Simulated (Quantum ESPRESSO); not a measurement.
```cif
data_gap
_symmetry_space_group_name_H-M 'F-43m'
_symmetry_Int_Tables_number 216
_cell_length_a 5.3873
_cell_length_b 5.3873
_cell_length_c 5.3873
_cell_angle_alpha 90.000
_cell_angle_beta 90.000
_cell_angle_gamma 90.000
_cell_volume 156.36
loop_
_atom_site_label
_atom_site_type_symbol
_atom_site_symmetry_multiplicity
_atom_site_Wyckoff_symbol
_atom_site_fract_x
_atom_site_fract_y
_atom_site_fract_z
_atom_site_occupancy
Ga1 Ga 4 a 0.00000 0.00000 0.00000 1
P1 P 4 d 0.25000 0.25000 0.75000 1
_calc_subject 'GaP (F-43m): zone-centre phonons'
_calc_method 'DFT LDA, scalar-relativistic, plane waves, PseudoDojo norm-conserving pseudopotentials'
_calc_program 'Quantum ESPRESSO 7.5'
_calc_settings_of_one_run 'cutoff 88 Ry, 8×8×8 k-mesh, fixed occupations, response threshold 1.00e-18, field response on, q point (0, 0, 0)'
_calc_notes 'The field response is not converged in its k mesh. ε∞, the Born charges and what follows from them are probably not converged in the k mesh. These are harmonic frequencies at zero temperature: anharmonic shifts and linewidths and thermal expansion are left out.'
_calc_space_group_after_relaxation 'F-43m'
_calc_volume_per_atom '19.5 Å³'
_calc_gap_on_the_k_mesh '1.44 eV'
_calc_highest_optical_zone_centre_mode_no_lo_to_term '365.3 cm⁻¹'
_calc_highest_mode_moved_by_the_lo_to_term_probably_not_converged_in_the_k_mesh '394.7 cm⁻¹'
_calc_mean_high_frequency_dielectric_constant_probably_not_converged_in_the_k_mesh '11.6'
_calc_largest_born_charge_in_size_third_of_the_trace_probably_not_converged_in_the_k_mesh '2.16 e'
_calc_mean_static_dielectric_constant_probably_not_converged_in_the_k_mesh '13.5'
_calc_imaginary_optical_modes_at_the_zone_centre_no_q_mesh_in_this_session 'none'
```

Measured cost of this study's runs, whether or not they are used above (LDA, GaP, 2 atoms), on shared hosts:

| program | run | k-mesh | cutoff | hardware | runs | wall time |
| --- | --- | --- | --- | --- | --- | --- |
| Quantum ESPRESSO's pw.x | SCF | 6×6×6 | 88 Ry | 4 MPI ranks of AMD EPYC 9R14 (Zen 4) | 1 | 3 s |
| Quantum ESPRESSO's pw.x | cell relaxation | 8×8×8 | 106 Ry | 4 MPI ranks of AMD EPYC 9R14 (Zen 4) | 1 | 27 s |
| Quantum ESPRESSO's pw.x | SCF | 8×8×8 | 88 Ry | 4 MPI ranks of AMD EPYC 9R14 (Zen 4) | 10 | 5.8 to 11 s each |
| Quantum ESPRESSO's ph.x | phonons by linear response | 8×8×8 | 88 Ry | 4 MPI ranks of AMD EPYC 9R14 (Zen 4) | 10 | 1.8 to 2.5 min each |
| Quantum ESPRESSO's dynmat.x | zone-centre modes, IR and Raman | 8×8×8 | 88 Ry | 1 thread of AMD EPYC 9R14 (Zen 4) | 3 | 0.64 to 0.65 s each |
| Quantum ESPRESSO's dynmat.x | zone-centre modes, IR and Raman (altered settings) | 8×8×8 | 88 Ry | 1 thread of AMD EPYC 9R14 (Zen 4) | 1 | 0.64 s |

Each time is that of one step. Some steps read the files of earlier runs, which need not all be listed here.

[Host names and launcher messages were left out of these logs when they were recorded.]

[Logs are printed without paths, hosts, clocks, repeated set-up lines and the standing remarks that a program may print on its own settings, such as how far it seeks lower states.]

[Hosts, paths, dates, database ids (printed as entryN), source tags and the programs' standing remarks are cut or masked in the printed files.]
